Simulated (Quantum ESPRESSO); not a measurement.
Entries from a set of simulations; values are calculated unless marked as measured.

```xyz
3
Lattice="3.850 0.000 0.000 -1.925 3.334 0.000 0.000 0.000 17.910" Properties=species:S:1:pos:R:3 subject="Monolayer T-CdCl2: surface electronic structure" method="DFT, PBEsol, plane waves, ultrasoft GBRV pseudopotentials, scalar-relativistic" program="Quantum ESPRESSO 7.5" settings_of_one_run="cutoff 544.2 eV, 12×12×1 k-mesh, fd occupations, smearing width 0.02 eV, gbrv-pbesol-1.5, 21 bands, spectral half width 0.2 eV, supercell matrix ([1, 0, 0], [0, 1, 0], [0, 0, 1]), primitive lattice ([3.85, 0.0, 0.0], [-1.925, 3.334196, 0.0], [0.0, 0.0, 17.910001]) Å, weights of the smooth orbitals' plane-wave coefficients, renormalised" notes="Spin–orbit coupling is left out, which matters for the heavy atoms here. The affinity uses the Kohn–Sham gap, which is too small, so the true affinity is lower and the true ionisation potential usually higher." ionisation_potential="7.94 eV" electron_affinity_kohn_sham="3.99 eV"
Cl    0.000    2.223   10.368
Cd    1.925    1.111    8.955
Cl    0.000    0.000    7.542
```

Wall times in the study that this comes from, which may hold more runs than are used here (CdCl2, 3 atoms, cutoff 544.2 eV), on shared hosts:

| program | run | level | k-mesh | hardware | wall time |
| --- | --- | --- | --- | --- | --- |
| Quantum ESPRESSO's pw.x | relaxation of atoms | PBEsol+D3(BJ) | 6×6×1 | 4 MPI ranks of Intel Xeon at 2.70GHz | 2 min |
| Quantum ESPRESSO's pw.x | SCF | PBEsol | 12×12×1 | 4 MPI ranks of Intel Xeon at 2.70GHz | 43 s |
| Quantum ESPRESSO's pp.x and average.x | post-processing | PBEsol | 12×12×1 | 1 thread of Intel Xeon at 2.70GHz | 4.5 s |
| Quantum ESPRESSO's pw.x | bands at fixed density | PBEsol | – | 4 MPI ranks of Intel Xeon at 2.70GHz | 33 s |

Each time is that of one step. Some steps read the files of earlier runs, which need not all be listed here.

[Logs are printed without paths, hosts, clocks, repeated set-up lines and the standing remarks that a program may print on its own settings, such as how far it seeks lower states.]

[Hosts, paths, dates, database ids (printed as entryN), source tags and the programs' standing remarks are cut or masked in the printed files.]

[Maps of the electrostatic potential energy from the unnamed code leave out the sawtooth potential of an applied field or a dipole correction, so their vacuum need not be flat; work functions include it.]
